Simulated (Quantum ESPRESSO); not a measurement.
# Band extrema and thermoelectric coefficients of NaHO, part 3 of 5

How do electrons and holes move in NaHO? Find the band edges, their curvature and the transport coefficients against doping.

Quantum ESPRESSO 7.5; DFT PBEsol, scalar-relativistic, plane waves, GBRV ultrasoft pseudopotentials.

So far, gap on the ground-state mesh (eV): step 2 (a first look on a coarse mesh) 3.21; step 3 (relaxation) 3.36. The relaxed cell has a = 3.757, c = 7.393 Å (conventional setting).

### 4. Ground state

The self-consistent density of the unstrained cell, on which its band runs build.

File scf.in:

```
&CONTROL
  calculation = 'scf'
  prefix      = 'x'
  outdir      = './tmp'
  pseudo_dir  = './pseudo'
  tprnfor     = .true.
  tstress     = .true.
/
&SYSTEM
  ibrav       = 0
  nat         = 3
  ntyp        = 3
  ecutwfc     = 45.0
  ecutrho     = 270.0
  occupations = 'fixed'
  nbnd        = 10
/
&ELECTRONS
  conv_thr         = 1.0d-12
  mixing_beta      = 0.7
  electron_maxstep = 100
/
ATOMIC_SPECIES
 Na     22.9898  Na.upf
 H       1.0080  H.upf
 O      15.9990  O.upf
CELL_PARAMETERS angstrom
     1.878585721    1.084601972    2.464247079
    -1.878585721    1.084601972    2.464247079
     0.000000000   -2.169203944    2.464247079
ATOMIC_POSITIONS crystal
 Na     0.017085972   0.017085972   0.017085972
 H      0.614552942   0.614552942   0.614552942
 O      0.481566086   0.481566086   0.481566086
K_POINTS automatic
 9 9 9 0 0 0
```

On the command line:

```bash
$ OMP_NUM_THREADS=1 mpirun -n 4 pw.x -nk 4 -in scf.in > scf.out
```

What it wrote:

```text
[banner, memory and clock lines left out]
Program PWSCF v.7.5

     Message from routine setup:
     using ibrav=0 with symmetry is DISCOURAGED, use correct ibrav instead

     G-vector sticks info

     bravais-lattice index     =            0
     lattice parameter (alat)  =       6.2039  a.u.
     unit-cell volume          =     203.2982 (a.u.)^3
     number of atoms/cell      =            3
     number of atomic types    =            3
     number of electrons       =        16.00
     number of Kohn-Sham states=           10
     kinetic-energy cutoff     =      45.0000  Ry
     charge density cutoff     =     270.0000  Ry
     scf convergence threshold =      1.0E-12
     mixing beta               =       0.7000
     number of iterations used =            8  plain     mixing
     Exchange-correlation= SLA  PW   PSX  PSC
                           (   1   4  10   8   0   0   0)

     celldm(1)=   6.203934  celldm(2)=   0.000000  celldm(3)=   0.000000
     celldm(4)=   0.000000  celldm(5)=   0.000000  celldm(6)=   0.000000

     crystal axes: (cart. coord. in units of alat)
               a(1) = (   0.572220   0.330371   0.750613 )
               a(2) = (  -0.572220   0.330371   0.750613 )
               a(3) = (   0.000000  -0.660742   0.750613 )

     reciprocal axes: (cart. coord. in units 2 pi/alat)
               b(1) = (  0.873790  0.504483  0.444082 )
               b(2) = ( -0.873790  0.504483  0.444082 )
               b(3) = ( -0.000000 -1.008966  0.444082 )

     PseudoPot. # 1 for Na read from file:
     ./pseudo/Na.upf
     Pseudo is Ultrasoft, Zval =  9.0
     Using radial grid of  819 points,  5 beta functions with:
                l(1) =   0
                l(2) =   0
                l(3) =   1
                l(4) =   1
                l(5) =   2
     Q(r) pseudized with  8 coefficients,  rinner =    1.250   1.250   1.250
                                                       1.250   1.250

     PseudoPot. # 2 for H  read from file:
     ./pseudo/H.upf
     Pseudo is Ultrasoft, Zval =  1.0
     Using radial grid of  615 points,  2 beta functions with:
                l(1) =   0
                l(2) =   0
     Q(r) pseudized with  8 coefficients,  rinner =    0.700

     PseudoPot. # 3 for O  read from file:
     ./pseudo/O.upf
     Pseudo is Ultrasoft + core correction, Zval =  6.0
     Using radial grid of  737 points,  5 beta functions with:
                l(1) =   0
                l(2) =   0
                l(3) =   1
                l(4) =   1
                l(5) =   2
     Q(r) pseudized with  8 coefficients,  rinner =    0.900   0.900   0.900
                                                       0.900   0.900

     atomic species   valence    mass     pseudopotential
     Na                9.00    22.98980     Na( 1.00)
     H                 1.00     1.00800     H ( 1.00)
     O                 6.00    15.99900     O ( 1.00)

      6 Sym. Ops. (no inversion) found

   Cartesian axes

     site n.     atom                  positions (alat units)
         1        Na     tau(   1) = (   0.0000000  -0.0000000   0.0384748  )
         2        H      tau(   2) = (  -0.0000000   0.0000000   1.3838740  )
         3        O      tau(   3) = (   0.0000000   0.0000000   1.0844090  )

     number of k points=    85
                       cart. coord. in units 2pi/alat
        k(    1) = (   0.0000000   0.0000000   0.0000000), wk =   0.0027435
        k(    2) = (  -0.0000000  -0.1121074   0.0493424), wk =   0.0164609
        k(    3) = (  -0.0000000  -0.2242147   0.0986848), wk =   0.0164609
        k(    4) = (  -0.0000000  -0.3363221   0.1480272), wk =   0.0164609
        k(    5) = (  -0.0000000  -0.4484294   0.1973696), wk =   0.0164609
        k(    6) = (  -0.0970878  -0.0560537   0.0986848), wk =   0.0164609
        k(    7) = (  -0.0970878  -0.1681610   0.1480272), wk =   0.0329218
        k(    8) = (  -0.0970878  -0.2802684   0.1973696), wk =   0.0329218
        k(    9) = (  -0.0970878  -0.3923758   0.2467120), wk =   0.0329218
        k(   10) = (  -0.0970878   0.5044831  -0.1480272), wk =   0.0329218
        k(   11) = (  -0.0970878   0.3923758  -0.0986848), wk =   0.0329218
        k(   12) = (  -0.0970878   0.2802684  -0.0493424), wk =   0.0329218
        k(   13) = (  -0.0970878   0.1681610  -0.0000000), wk =   0.0164609
        k(   14) = (  -0.1941756  -0.1121074   0.1973696), wk =   0.0164609
        k(   15) = (  -0.1941756  -0.2242147   0.2467120), wk =   0.0329218
        k(   16) = (  -0.1941756  -0.3363221   0.2960544), wk =   0.0329218
[...]
k(   78) = (  -0.0000000   0.7847515   0.0986848), wk =   0.0164609
        k(   79) = (  -0.0000000   0.6726441   0.1480272), wk =   0.0164609
        k(   80) = (  -0.0970878  -0.0560537   0.5427664), wk =   0.0164609
        k(   81) = (  -0.0970878   0.8408052   0.1480272), wk =   0.0329218
        k(   82) = (  -0.0970878   0.7286978   0.1973696), wk =   0.0329218
        k(   83) = (   0.6796147   0.3923758  -0.2467120), wk =   0.0164609
        k(   84) = (   0.0000000  -0.0000000   0.5921088), wk =   0.0054870
        k(   85) = (  -0.0000000   0.8968589   0.1973696), wk =   0.0164609

     Dense  grid:    15211 G-vectors     FFT dimensions: (  36,  36,  36)

     Smooth grid:     8275 G-vectors     FFT dimensions: (  27,  27,  27)

     Check: negative core charge=   -0.000003

     Initial potential from superposition of free atoms

     starting charge      15.9936, renormalised to      16.0000
     Starting wfcs are   10 randomized atomic wfcs

     per-process dynamical memory:    23.9 Mb

     Self-consistent Calculation

     iteration #  1     ecut=    45.00 Ry     beta= 0.70
     Davidson diagonalization with overlap
     ethr =  1.00E-02,  avg # of iterations =  3.8

     total energy              =    -128.47012819 Ry
     estimated scf accuracy    <       0.45493977 Ry

     iteration #  2     ecut=    45.00 Ry     beta= 0.70
     Davidson diagonalization with overlap
     ethr =  2.84E-03,  avg # of iterations =  2.4

     total energy              =    -128.56250810 Ry
     estimated scf accuracy    <       0.62703276 Ry

     iteration #  3     ecut=    45.00 Ry     beta= 0.70
     Davidson diagonalization with overlap
     ethr =  2.84E-03,  avg # of iterations =  2.0

     total energy              =    -128.67821103 Ry
     estimated scf accuracy    <       0.00289335 Ry

     iteration #  4     ecut=    45.00 Ry     beta= 0.70
     Davidson diagonalization with overlap
     ethr =  1.81E-05,  avg # of iterations =  3.2

     total energy              =    -128.67855844 Ry
[...]
k =-0.1942 0.4484-0.0493 (  1030 PWs)   bands (ev):

[...]
k =-0.1942 0.3363-0.0000 (  1032 PWs)   bands (ev):

[...]
k =-0.2913-0.1682 0.2961 (  1032 PWs)   bands (ev):

[...]
k =-0.2913-0.2803 0.3454 (  1032 PWs)   bands (ev):

[...]
k =-0.2913 0.6166-0.0493 (  1025 PWs)   bands (ev):

[...]
k =-0.2913 0.5045-0.0000 (  1034 PWs)   bands (ev):

[...]
k =-0.3884-0.2242 0.3947 (  1029 PWs)   bands (ev):

[...]
k =-0.3884 0.6726-0.0000 (  1028 PWs)   bands (ev):

[...]
k = 0.0000-0.0000 0.1480 (  1039 PWs)   bands (ev):

[...]
k = 0.0000-0.1121 0.1974 (  1045 PWs)   bands (ev):

[...]
k = 0.0000-0.2242 0.2467 (  1043 PWs)   bands (ev):

[...]
k = 0.0000-0.3363 0.2961 (  1045 PWs)   bands (ev):

[...]
k = 0.0000 0.5605-0.0987 (  1039 PWs)   bands (ev):

[...]
k = 0.0000 0.4484-0.0493 (  1039 PWs)   bands (ev):

[...]
k = 0.0000 0.3363-0.0000 (  1041 PWs)   bands (ev):

[...]
k = 0.0000 0.2242 0.0493 (  1045 PWs)   bands (ev):

[...]
k =-0.0971-0.0561 0.2467 (  1053 PWs)   bands (ev):

[...]
k =-0.0971-0.1682 0.2961 (  1043 PWs)   bands (ev):

[...]
k =-0.0971-0.2803 0.3454 (  1046 PWs)   bands (ev):

[...]
k =-0.0971 0.6166-0.0493 (  1037 PWs)   bands (ev):

[...]
k =-0.0971 0.5045-0.0000 (  1042 PWs)   bands (ev):

[...]
k =-0.0971 0.3924 0.0493 (  1032 PWs)   bands (ev):

[...]
k =-0.0971 0.2803 0.0987 (  1041 PWs)   bands (ev):

[...]
k =-0.1942-0.1121 0.3454 (  1042 PWs)   bands (ev):

[...]
k =-0.1942-0.2242 0.3947 (  1041 PWs)   bands (ev):

[...]
k =-0.1942 0.6726-0.0000 (  1027 PWs)   bands (ev):

[...]
k =-0.1942 0.5605 0.0493 (  1031 PWs)   bands (ev):

[...]
k =-0.1942 0.4484 0.0987 (  1032 PWs)   bands (ev):

[...]
k =-0.1942 0.3363 0.1480 (  1039 PWs)   bands (ev):

[...]
k =-0.2913-0.1682 0.4441 (  1039 PWs)   bands (ev):

[...]
k =-0.2913 0.7287 0.0493 (  1031 PWs)   bands (ev):

[...]
k =-0.2913 0.6166 0.0987 (  1025 PWs)   bands (ev):

[...]
k =-0.2913 0.5045 0.1480 (  1036 PWs)   bands (ev):

[...]
k =-0.2913 0.3924 0.1974 (  1037 PWs)   bands (ev):

[...]
k = 0.4854 0.2803-0.3454 (  1025 PWs)   bands (ev):

[...]
k = 0.4854 0.1682-0.2961 (  1029 PWs)   bands (ev):

[...]
k = 0.4854 0.0561-0.2467 (  1036 PWs)   bands (ev):

[...]
k = 0.3884 0.2242-0.2467 (  1023 PWs)   bands (ev):

[...]
k = 0.3884 0.1121-0.1974 (  1033 PWs)   bands (ev):

[...]
k = 0.2913 0.1682-0.1480 (  1034 PWs)   bands (ev):

[...]
k = 0.0000-0.0000 0.2961 (  1048 PWs)   bands (ev):

[...]
k = 0.0000-0.1121 0.3454 (  1040 PWs)   bands (ev):

[...]
k = 0.0000-0.2242 0.3947 (  1042 PWs)   bands (ev):

[...]
k = 0.0000 0.6726-0.0000 (  1029 PWs)   bands (ev):

[...]
k = 0.0000 0.5605 0.0493 (  1036 PWs)   bands (ev):

[...]
k = 0.0000 0.4484 0.0987 (  1041 PWs)   bands (ev):

[...]
k =-0.0971-0.0561 0.3947 (  1038 PWs)   bands (ev):

[...]
k =-0.0971-0.1682 0.4441 (  1044 PWs)   bands (ev):

[...]
k =-0.0971 0.7287 0.0493 (  1033 PWs)   bands (ev):

[...]
k =-0.0971 0.6166 0.0987 (  1030 PWs)   bands (ev):

[...]
k =-0.0971 0.5045 0.1480 (  1032 PWs)   bands (ev):

[...]
k =-0.1942-0.1121 0.4934 (  1043 PWs)   bands (ev):

[...]
k =-0.1942 0.7848 0.0987 (  1035 PWs)   bands (ev):

[...]
k =-0.1942 0.6726 0.1480 (  1032 PWs)   bands (ev):

[...]
k =-0.1942 0.5605 0.1974 (  1032 PWs)   bands (ev):

[...]
k = 0.5825 0.3363-0.2961 (  1033 PWs)   bands (ev):

[...]
k = 0.5825 0.2242-0.2467 (  1029 PWs)   bands (ev):

[...]
k = 0.4854 0.2803-0.1974 (  1030 PWs)   bands (ev):

[...]
k =-0.0000-0.0000 0.4441 (  1024 PWs)   bands (ev):

[...]
k =-0.0000-0.1121 0.4934 (  1034 PWs)   bands (ev):

[...]
k =-0.0000 0.7848 0.0987 (  1034 PWs)   bands (ev):

   -46.8919 -19.0768 -19.0138 -18.9923 -14.6361  -2.9700   0.9604   1.3901
     9.7440  11.7295

          k =-0.0000 0.6726 0.1480 (  1036 PWs)   bands (ev):

   -46.8922 -19.0562 -19.0286 -18.9982 -14.6611  -2.7658   0.7392   1.3152
    10.1174  12.0113

          k =-0.0971-0.0561 0.5428 (  1032 PWs)   bands (ev):

   -46.8915 -19.0881 -19.0002 -18.9942 -14.6139  -3.1397   1.2785   1.3273
     9.2382  11.8238

          k =-0.0971 0.8408 0.1480 (  1032 PWs)   bands (ev):

   -46.8911 -19.0820 -19.0080 -18.9983 -14.6060  -3.0966   1.1044   1.2846
     9.6219  12.0378

          k =-0.0971 0.7287 0.1974 (  1035 PWs)   bands (ev):

   -46.8915 -19.0613 -19.0194 -19.0052 -14.6364  -2.9069   0.9296   1.2039
    10.0532  12.3044

          k = 0.6796 0.3924-0.2467 (  1033 PWs)   bands (ev):

   -46.8910 -19.0774 -19.0090 -19.0030 -14.6060  -3.0737   1.0747   1.2312
     9.7513  12.2281

          k = 0.0000-0.0000 0.5921 (  1039 PWs)   bands (ev):

   -46.8908 -19.0997 -18.9965 -18.9965 -14.5703  -3.2761   1.3164   1.3164
     9.0831  12.0876

          k =-0.0000 0.8969 0.1974 (  1027 PWs)   bands (ev):

   -46.8906 -19.0961 -19.0018 -18.9976 -14.5671  -3.2518   1.2137   1.2973
     9.2947  12.2193

     highest occupied, lowest unoccupied level (ev):     1.9091    5.2661

!    total energy              =    -128.67860472 Ry
     estimated scf accuracy    <          8.2E-13 Ry

     The total energy is the sum of the following terms:
     one-electron contribution =     -81.15574905 Ry
     hartree contribution      =      46.15908859 Ry
     xc contribution           =     -22.10608471 Ry
     ewald contribution        =     -71.57585955 Ry

     convergence has been achieved in  11 iterations

     Forces acting on atoms (cartesian axes, Ry/au):

     atom    1 type  1   force =    -0.00000000    0.00000000   -0.00001132
     atom    2 type  2   force =    -0.00000000   -0.00000000    0.00001814
     atom    3 type  3   force =     0.00000000   -0.00000000   -0.00000682

     Total force =     0.000022     Total SCF correction =     0.000003
     SCF correction compared to forces is large: reduce conv_thr to get better values

     Computing stress (Cartesian axis) and pressure

          total   stress  (Ry/bohr**3)                   (kbar)     P=        0.38
   0.00000253   0.00000000   0.00000000            0.37        0.00        0.00
  -0.00000000   0.00000253  -0.00000000           -0.00        0.37       -0.00
   0.00000000   0.00000000   0.00000267            0.00        0.00        0.39

     XML data file, charge density, pseudopotentials, collected wavefunctions
```

Run time: 3.2 s. Hardware: 4 MPI ranks of AMD EPYC 9R45 (Zen 5), shared host; peak memory 0.09 GiB.

Numbers from this step:

```yaml
pressure: 0.03767 GPa
```

At this level the gap is 3.36 eV on the k-mesh of the self-consistent run, which can miss the band edges.

(Continued in part 4 of 5.)

[Launcher and loader lines and one remark on files are left out of these logs.]

[Logs are printed without paths, hosts, clocks, repeated set-up lines and the standing remarks that a program may print on its own settings, such as how far it seeks lower states.]

[Hosts, paths, dates, database ids (printed as entryN), source tags and the programs' standing remarks are cut or masked in the printed files.]
